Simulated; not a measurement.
# Cu_i (void) in C (Fd-3m), charge 0, part 2 of 2

Wanted: the geometry of Cu_i (void) at charge 0 in C (Fd-3m), and the states that it brings. We take a cell of 128 host atoms with 1 Cu put in.

Plane-wave PAW DFT, PBEsol; relaxation and single points of a defect supercell.

So far. Step 2 (Relaxation, PBEsol): Among the bonds that opened: C62–C61 1.54 to 2.24 Å; C56–C55 1.54 to 2.24 Å.

## 3. Single point on the relaxed structure

Level of this step: plane-wave PAW DFT, PBEsol; single point of a neutral defect supercell on the structure relaxed with PBEsol; PAW set soft_1.

The relaxed structure is kept and the sampling changed to a 2×2×2 shifted mesh. This run also reports how far each state near the gap is spread, and the spin density at the nuclei.

The sampling is now a 2×2×2 shifted mesh.

q0_M1.point/input.yaml

```yaml
crystal:
  checkpoint: "../q0_M1.relax.run"
  host: checkpoint
basis:
  ecutwfc: 420
  xc_grid: 2
hamiltonian:
  xc: pbesol
  pseudopotentials: { kind: paw, paw: { folder: soft_1 }, xc_functional: pbe }
kpoints:
  mp_grid: { grid: [2, 2, 2], shift: [0.5, 0.5, 0.5] }
magnetization:
  spin_polarized: true
  initial_magnetization: 1
  spin_locking: { lock_magnetization: hard }
scf:
  occupations: { method: fermi_dirac, width: 0.01 }
  max_iter: 60
output:
  forces: true
  eigenvalues: true
  charged_corrections:
    epsilon: 5.87
    static_epsilon: 5.87
    defect_position: [0.1875, 0.6875, 0.6875]
  eigenstates: { localisation: true }
  populations: true
  efg: {}
  band_densities: [{ bands: [v1, v1] }, { bands: [c1, c1] }]
  write_density: true
  write_potential: true
  volumetric_format: npy
  elf: true
checkpoint:
  read: "../q0_M1.relax.run"
  write: "../q0_M1.point.run"
  compress: false
  write_wavefunctions: false
  write_every: 100000
```

Started as:

```bash
$ dft run input.yaml --threads 4 --pin off --max-ram 7536MiB --backend cpu --events-out ev --progress --plain --runs-dir out
```

Numbers of over 12 decimals in the logs are rounded to 6 here.

The program printed:

```text
[...]
crystal.checkpoint: the structure is that of <dir>, a `relax` run, at its step 11: its result, under pbesol at a charge of 0 e; 129 atoms read, 0 with a starting moment; crystal.structure_sha256 for this input is
[...]
Crystal: 129 atoms, lattice volume = 718.100 Å³
Basis set: ecut = 420 eV, 14163 PW (Γ), exchange–correlation on 144×144×144 points (8 copies of the dense FFT grid, shifted against one another)
Bands: 395, of which v1, the nominal top of the filled ones, is band 266 counted from 1 (265 counted from 0)
Symmetry: 1 space group operations
[...]
k-points: 4 of 8 (time reversal used)
[...]
Stability of the state it starts from, as read at its close in the collinear treatment: not read negative (Ritz values of 1 − χ₀K, real part plus size of imaginary part, from 1.1 to 1.8, by its mixing steps under no symmetry); [...]
Starting moments: Σ|m| = 1 μB on 129 of 129 sites; this step starts from the density that it was given
[...]
iter 1 solved again at ethr=5.85e-6 eV; its pass at ethr=3.10e-3 eV (dr2=3.11e-2 eV) is discarded
[...]
SCF iter   7: F=-38144.960927 eV  HF=-38144.960927 eV  |F-HF|=2.08e-8  |Δ(HF+E_count)|=   1.07e-7  Δρ=2.01e-6 (↑2.01e-6 ↓2.01e-6)  dr2=5.24e-8  dr2_m=3.41e-10  M=1.000 μB ∫|m|=1.136 μB  ethr=1.88e-11  ⟨swp⟩=11.9  Hψ=17429  notcnv=0
SCF 1 converged in 7 iterations: F = -38144.960927 eV  dr2 = 5.24e-8
[...]
SCF converged after 7 iterations
[...]
Magnetization: 1.0000 μB (266.0000 up, 265.0000 down)
Absolute magnetization: 1.1440 μB (∫|ρ↑−ρ↓|, with the PAW one-centre terms)
[...]
Per-site moments (μB) at R_I (Å): [(6.698618949056774e-5, 0.633640), (0.000154228, 0.632424), (0.000626043, 0.632424), [... 126 left out ...]
Free energy (F): -38144.960927 eV
[...]
Internal energy: -38144.960927 eV  (E = F + TS)
E sigma→0 (E₀):  -38144.960927 eV
Fermi energy:    16.540705 (↑ 16.945136, ↓ 15.629493) eV
[...]
--- Forces (eV/Å), atoms counted from 1 ---
  atom   1  C      0.04781534     0.02842148     0.02833238
  atom   2  C     -0.03663579    -0.03600200    -0.03624436
  [... 21 atoms left out ...]
  atom  24  C      0.04226376    -0.04985383    -0.04461682
  [... 5 atoms left out ...]
  atom  30  C      0.04204933    -0.04605804    -0.05055581
  atom  31  C      0.01988936     0.02674383     0.02638016
  atom  32  C     -0.07600552    -0.01085076    -0.01171739
  [... 21 atoms left out ...]
  atom  54  C     -0.11104331     0.02435275     0.02444825
  atom  55  C      0.11491076     0.06962185     0.12537757
  [... 5 atoms left out ...]
  atom  61  C      0.11486015     0.12542643     0.07102095
  atom  62  C     -0.09553221    -0.07510814    -0.13382953
  atom  63  C      0.12813979    -0.00896229    -0.00946009
  [... 65 atoms left out ...]
  atom 129  Cu    -0.06373799     0.00842348     0.00500314
  max |Σ_I F_I| component: 4.40e-5 eV/Å
--- PAW observables at the nuclei: V_zz in 10²¹ V/m², potentials from the cell's mean, atoms counted from 1 ---
  [... 46 lines on atoms farther from the defect left out ...]
  atom  24  C  V_zz =    +0.768010   η = 0.9508   by run symmetry: allowed
            electrostatic potential = -419.418828 V   contact ρ = 860.022094 e/Å³   contact ρ_s (e/Å³): all electrons -0.040416, valence -0.044499
  [... 10 lines on atoms farther from the defect left out ...]
  atom  30  C  V_zz =    +0.768087   η = 0.9513   by run symmetry: allowed
[...]
atom  31  C  V_zz =    +0.664531   η = 0.1545   by run symmetry: allowed
[...]
atom  32  C  V_zz =    +1.064781   η = 0.7868   by run symmetry: allowed
[...]
atom  54  C  V_zz =    -0.934228   η = 0.3321   by run symmetry: allowed
[...]
atom  55  C  V_zz =    -2.000412   η = 0.6070   by run symmetry: allowed
[...]
atom  61  C  V_zz =    -2.002230   η = 0.6064   by run symmetry: allowed
[...]
atom  62  C  V_zz =    -1.819622   η = 0.8426   by run symmetry: allowed
[...]
atom  63  C  V_zz =    -0.832823   η = 0.8466   by run symmetry: allowed
[...]
atom 129  Cu V_zz =   +11.449855   η = 0.8400   by run symmetry: allowed
[...]
--- Band table (eV; the first three rows and the last of 8) ---
[...]
[... further k-points left out ...]
--- Löwdin populations: 129 sites ---
  site symbol       q [e]    m [muB]
     0      C      3.9881     0.0002
     1      C      3.9867     0.0003
  [... 21 atoms left out ...]
    23      C      3.9966    -0.0071
  [... 5 atoms left out ...]
    29      C      3.9966    -0.0071
    30      C      4.0555     0.0046
    31      C      4.0266     0.0128
  [... 21 atoms left out ...]
    53      C      4.0357    -0.0130
    54      C      4.1964     0.2193
  [... 5 atoms left out ...]
    60      C      4.1965     0.2194
    61      C      4.1985     0.1815
    62      C      4.0433    -0.0103
  [... 65 atoms left out ...]
   128     Cu     17.8370    -0.0124
  spilling = 0.003370 (of n_electrons = 531.000000)
--- Band densities, each state counted as filled ---
  window                                       electrons  max residual (eV)  cut levels
  bands: [v1, v1]                    1.000000 + 1.000000             1.7e-4           0
  bands: [c1, c1]                    1.000000 + 1.000000             4.8e-4           0
```

Elapsed: 4.5 min, on 4 threads of Arm Neoverse V1, shared host; peak memory 5.7 GiB; 17 min of CPU time.

In the SCF lines HF is the Harris–Foulkes energy and dr2 the Hartree energy of the density residual, in eV; the loop may stop once dr2 is under the threshold and the program's other checks hold. Hψ counts applications of the Hamiltonian.

Under PBEsol at a 2×2×2 shifted mesh the largest force component on this structure is 0.13 eV/Å, so it isn't at rest in these settings.

States next to the filling edge at the first k-point, on the run's own zero (eigenstates.tsv). The participation number counts the atoms that a state is spread over, of 129; bands count from 0.

```
spin  band  energy (eV)  occupation  participation  largest share on  share
down   259       12.602        1.00          103.0             Cu129   0.04
down   260       12.862        1.00          101.2             Cu129   0.04
down   261       13.153        1.00           28.0             Cu129   0.09
down   262       13.573        1.00          127.0               C64   0.01
down   263       13.618        1.00          125.9             Cu129   0.01
down   264       14.415        1.00           15.0             Cu129   0.18
down   265       16.710        0.00           13.0               C55   0.14
down   266       17.781        0.00           20.5             Cu129   0.11
down   267       18.241        0.00          114.9               C32   0.02
down   268       18.285        0.00          118.7               C95   0.02
down   269       18.330        0.00          123.8               C95   0.01
  up   260       12.845        1.00           97.7             Cu129   0.04
  up   261       12.998        1.00           32.4             Cu129   0.09
  up   262       13.563        1.00          126.8               C44   0.01
  up   263       13.601        1.00          127.7               C56   0.01
  up   264       14.227        1.00           15.6             Cu129   0.18
  up   265       16.300        1.00           12.1               C55   0.15
  up   266       17.521        0.00           15.3             Cu129   0.14
  up   267       18.232        0.00          113.9               C32   0.02
  up   268       18.277        0.00          118.2               C95   0.02
  up   269       18.313        0.00          123.4               C63   0.01
  up   270       18.383        0.00          115.1               C64   0.01
```

Under PBEsol at the first k-point of a 2×2×2 shifted mesh, the highest filled state is spin up, spread over 12 of 129 atoms, and the lowest empty one, 0.41 eV above it, is spin down, spread over 13 of 129 atoms.

Valence electrons by atom (Löwdin), nearest atoms first, with the excess over far atoms of the same element, which can also hold differences between inequivalent host sites (the log counts sites from 0):

```
 atom  distance from the centre (Å)  electrons  excess
Cu129                          0.53     17.837       -
  C31                          1.56      4.056   0.068
  C61                          1.75      4.196   0.209
  C55                          1.75      4.196   0.209
  C63                          1.85      4.043   0.056
  C32                          1.85      4.027   0.039
  C30                          1.87      3.997   0.009
  C24                          1.87      3.997   0.009
```

The largest moments in the atoms' spheres: C61 0.10, C55 0.10, C62 0.09, C56 0.09, C64 0.01, C53 0.01 μB.

Isotropic hyperfine couplings from the contact spin densities (Fermi contact term with core polarisation, no dipolar part), the largest:

```
 atom  isotope  distance from the centre (Å)  contact spin density (e/Å³)  A (MHz)
Cu129     63Cu                          0.53                       -0.409    -71.8
  C56      13C                          2.02                        0.296     49.4
  C62      13C                          2.02                        0.296     49.3
  C55      13C                          1.75                        0.246     41.0
  C61      13C                          1.75                        0.246     41.0
  C64      13C                          3.26                        0.136     22.6
  C53      13C                          3.09                        0.132     21.9
  C31      13C                          1.56                        0.129     21.4
  C22      13C                          3.14                        0.106     17.7
  C32      13C                          1.85                       0.0893     14.9
```

Spin density in the ac plane at fractional y = 0.688, through the centre, with atoms of C and Cu within 0.45 Å of it.

Ten even steps from '_' (-0.04 e/Å³) to '@' (0.10 e/Å³), each cell a mean:
```
::::::::::::::::::::::::::::::::::::::::::::::::::::::::
::::::::::::::::::::::::::::::::::::::::::::::::::::::::
::::::::::::::::::::::::::::::::::::::::::::::::::::::::
::::::::::::::::----::::::::::::::::::::::::::::::::::::
::::::::::::::::::----::::::::::::::::::::::::::::::::::
----::::::::::::::::--::::::::::::::::::::::::::::::::::
::--::::::::::::::::::::::::::::::::::::::::::::::::::::
::::::::----....::::::::::::::::::::::::::::::::::::::::
::::::::::--..__::::::::::::::::::::::::::::::::::::::::
::::::::::----::::::::::::::::::::::::::::::::::::::::::
::::::::----==++==::::::::::::::::::::::::::::::::::::::
::::::--==****++++--::::::::::::::::::::::::::::::::::::
::::::::--**@@##----::::::::::::::::::::::::::::::::::::
::::::::--==++**==::::::::::::::::::::::::::::::::::::::
::::::::::::------::::::::::::::::::::::::::::::::::::::
::::::::::::::::::::::::::::::::::::::::::::::::::::::::
::::::::::::::::::::::::::::::::::::::::::::::::::::::::
::::::::::::::::::::::::::::::::::::::::::::::::::::::::
::::::::::::::::::::::::::::::::::::::::::::::::::::::::
::::::::::::::::::::::::::::::::::::::::::::::::::::::::
::::::::::::::::::::::::::::::::::::::::::::::::::::::::
::::::::::::::::::::::::::::::::::::::::::::::::::::::::
::::::::::::::::::::::::::::::::::::::::::::::::::::::::
::::::::::::::::::::::::::::::::::::::::::::::::::::::::
```
Columns run along a (10.1 Å), rows up along c (10.1 Å). Atoms in or near the plane, at fractional coordinates: C at (0.24, 0.48), Cu at (0.25, 0.67).

Valence density in the ac plane at fractional y = 0.688, through the centre, with atoms of C and Cu within 0.45 Å of it. It is the smooth field of the valence electrons, not physical close to the nuclei.

Values in e/Å³, 13 rows by 16 columns, each cell a mean:
```
 1  1  0  0  1  1  0  0  1  1  0  0  1  1  0  0
 0  0  0  0  0  0  0  0  0  0  0  0  0  0  0  0
 1  0  0  1  1  1  0  1  1  1  0  1  1  1  0  1
 1  1  1  7  4  1  0  0  1  1  0  0  1  1  0  0
 0  0  1 13 22  1  0  0  0  0  0  0  0  0  0  0
 1  0  0  1  2  1  0  1  1  0  0  1  1  0  0  1
 1  1  0  1  1  1  0  0  1  1  0  0  1  1  0  1
 0  0  0  0  1  0  0  0  0  0  0  0  0  0  0  0
 1  0  0  1  1  0  0  1  1  0  0  1  1  0  0  1
 1  1  0  1  1  1  0  1  1  1  0  1  1  1  0  1
 0  0  0  0  0  0  0  0  0  0  0  0  0  0  0  0
 0  0  0  0  0  0  0  0  0  0  0  0  0  0  0  0
 1  1  0  1  1  1  0  1  1  1  0  1  1  1  0  1
```
Columns run along a (10.1 Å), rows up along c (10.1 Å). Atoms in or near the plane, at fractional coordinates: C at (0.24, 0.48), Cu at (0.25, 0.67).

ELF of down spins in the ac plane at fractional y = 0.688, through the centre, with atoms of C and Cu within 0.45 Å of it. It is the smooth field of the valence electrons, not physical close to the nuclei.

Values, 13 rows by 16 columns, each cell a mean:
```
0.45 0.44 0.09 0.09 0.38 0.43 0.09 0.11 0.43 0.46 0.09 0.11 0.44 0.46 0.09 0.11
0.20 0.19 0.13 0.27 0.35 0.16 0.13 0.23 0.23 0.19 0.15 0.22 0.22 0.20 0.16 0.22
0.71 0.38 0.16 0.37 0.78 0.56 0.15 0.54 0.76 0.44 0.18 0.58 0.73 0.41 0.20 0.59
0.61 0.48 0.16 0.20 0.30 0.41 0.11 0.17 0.57 0.53 0.10 0.20 0.59 0.52 0.10 0.22
0.18 0.23 0.15 0.26 0.35 0.17 0.11 0.12 0.16 0.21 0.12 0.12 0.17 0.23 0.12 0.11
0.59 0.28 0.28 0.43 0.35 0.21 0.17 0.53 0.65 0.35 0.21 0.55 0.62 0.33 0.24 0.57
0.72 0.48 0.17 0.55 0.67 0.40 0.08 0.29 0.70 0.56 0.11 0.32 0.71 0.54 0.11 0.37
0.23 0.29 0.09 0.15 0.40 0.35 0.08 0.07 0.18 0.27 0.09 0.07 0.20 0.29 0.09 0.07
0.48 0.25 0.22 0.45 0.44 0.23 0.22 0.48 0.50 0.26 0.22 0.48 0.49 0.26 0.22 0.47
0.78 0.51 0.13 0.46 0.77 0.51 0.13 0.44 0.77 0.52 0.12 0.45 0.77 0.52 0.13 0.45
0.31 0.37 0.08 0.07 0.32 0.38 0.08 0.07 0.30 0.37 0.09 0.07 0.31 0.37 0.09 0.07
0.34 0.21 0.19 0.37 0.37 0.21 0.19 0.35 0.34 0.22 0.20 0.35 0.34 0.21 0.20 0.36
0.79 0.48 0.15 0.51 0.80 0.49 0.15 0.53 0.79 0.49 0.16 0.54 0.78 0.48 0.16 0.54
```
Columns run along a (10.1 Å), rows up along c (10.1 Å). Atoms in or near the plane, at fractional coordinates: C at (0.24, 0.48), Cu at (0.25, 0.67).

## 4. Results

```
charge                                                                 : 0
total moment                                                           : 1.00 μB, locked in the input
energy gained in the first finished relaxation of this state as set up : 18.10 eV, from the start as set up
largest displacement from the places given at the start                : 0.54 Å
neighbours of Cu129                                                    : C 1.73, C 1.73, C 1.73, C 1.75, C 1.75, C 1.81 Å
highest filled state at the first k-point                              : spin up, spread over 12 of 129 atoms
lowest empty state at the first k-point                                : 0.41 eV above it, spin down, spread over 13 of 129 atoms
largest contact hyperfine coupling                                     : -72 MHz (63Cu, Cu129)
```

What this shows: At charge 0 the cell relaxes by 18.10 eV from its start (a figure that depends in part on that start) in its first finished relaxation; after the last one (PBEsol) atoms stand up to 0.54 Å from the places given at the start; at the first k-point the highest filled state is spread over 12 of 129 atoms and the lowest empty one lies 0.41 eV above it. place-levels (PBEsol) holds charge 0 at 1 μB, and puts (+1/0) at 2.73 eV above the valence top, with a gap of 4.02 eV. The energy fell by 18.104 eV from the randomly displaced start; against the sites as typed, Cu129 ends farthest off, by 0.54 Å, once the mean shift is taken out. Limits: PBEsol makes the gap too small and tends to spread out bound carriers; force components of up to 0.13 eV/Å remain in a run at the final settings.

[Logs are printed without paths, hosts, clocks, repeated set-up lines and the standing remarks that a program may print on its own settings, such as how far it seeks lower states.]

[Hosts, paths, dates, database ids (printed as entryN), source tags and the programs' standing remarks are cut or masked in the printed files.]

[A defect's name tells the site on which it was built; relaxed atoms can leave that site.]

[For some hosts the program warned that the k-mesh of the response run may be too coarse for force constants and the static dielectric constant; such warnings are not shown here.]
